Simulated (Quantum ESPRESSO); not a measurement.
# Calculated records

### TePd (P6_3/mmc): zone-centre phonons

The structure is hexagonal, space group P6_3/mmc (No. 194). Conventional cell: a = 4.147 Å, b = 4.147 Å, c = 5.578 Å, α = 90.00°, β = 90.00°, γ = 120.00°. Te has 6 Pd at 2.77 Å nearest. Nearest to Pd lie 6 Te at 2.77 Å and 2 Pd at 2.79 Å. Farther neighbours and most contacts between anions are not listed.

```yaml
method: DFT LDA, scalar-relativistic, plane waves, GBRV ultrasoft pseudopotentials
program: Quantum ESPRESSO 7.5
settings_of_one_run: cutoff 40 Ry, 12×12×8 k-mesh, Marzari-Vanderbilt occupations, smearing width 0.02 Ry, response threshold 1.00e-18, q point (0, 0, 0)
notes: These are harmonic frequencies at zero temperature: anharmonic shifts and linewidths and thermal expansion are left out. Spin-orbit coupling is left out, which can matter for the heavy elements here. In a metal the frequencies hang on the k mesh and the smearing, most of all near Kohn anomalies.
space_group_after_relaxation: P6_3/mmc
volume_per_atom: 20.8 Å³
highest_optical_zone_centre_mode_no_lo_to_term: 192.1 cm⁻¹
lowest_optical_zone_centre_mode: 85.2 cm⁻¹
imaginary_optical_modes_at_the_zone_centre_no_q_mesh_in_this_session: none
```

At the LDA level the optical modes of TePd (P6_3/mmc) at the zone centre run from 85 to 192 cm⁻¹. Of the 9 optical modes, 4 are silent, 2 are Raman active alone and 3 are infrared active alone; inversion symmetry keeps the two sets apart.

Measured cost of this study's runs, whether or not they are used above (LDA, TePd, 4 atoms), on shared hosts:

| program | run | k-mesh | cutoff | hardware | runs | wall time |
| --- | --- | --- | --- | --- | --- | --- |
| Quantum ESPRESSO's pw.x | SCF | 6×6×4 | 40 Ry | 4 MPI ranks of Arm Neoverse V1 | 1 | 7.8 s |
| Quantum ESPRESSO's pw.x | cell relaxation | 12×12×8 | 48 Ry | 4 MPI ranks of Arm Neoverse V1 | 1 | 5.5 min |
| Quantum ESPRESSO's pw.x | SCF | 12×12×8 | 40 Ry | 4 MPI ranks of Arm Neoverse V1 | 1 | 34 s |
| Quantum ESPRESSO's ph.x | phonons by linear response | 12×12×8 | 40 Ry | 4 MPI ranks of Arm Neoverse V1 | 1 | 22 min |
| Quantum ESPRESSO's dynmat.x | zone-centre modes, IR and Raman | 12×12×8 | 40 Ry | 1 thread of Arm Neoverse V1 | 3 | 0.47 to 0.48 s each |

Each time is that of one step. Some steps read the files of earlier runs, which need not all be listed here.

[Host names and launcher messages were left out of these logs when they were recorded.]

[Logs are printed without paths, hosts, clocks, repeated set-up lines and the standing remarks that a program may print on its own settings, such as how far it seeks lower states.]

[Hosts, paths, dates, database ids (printed as entryN), source tags and the programs' standing remarks are cut or masked in the printed files.]
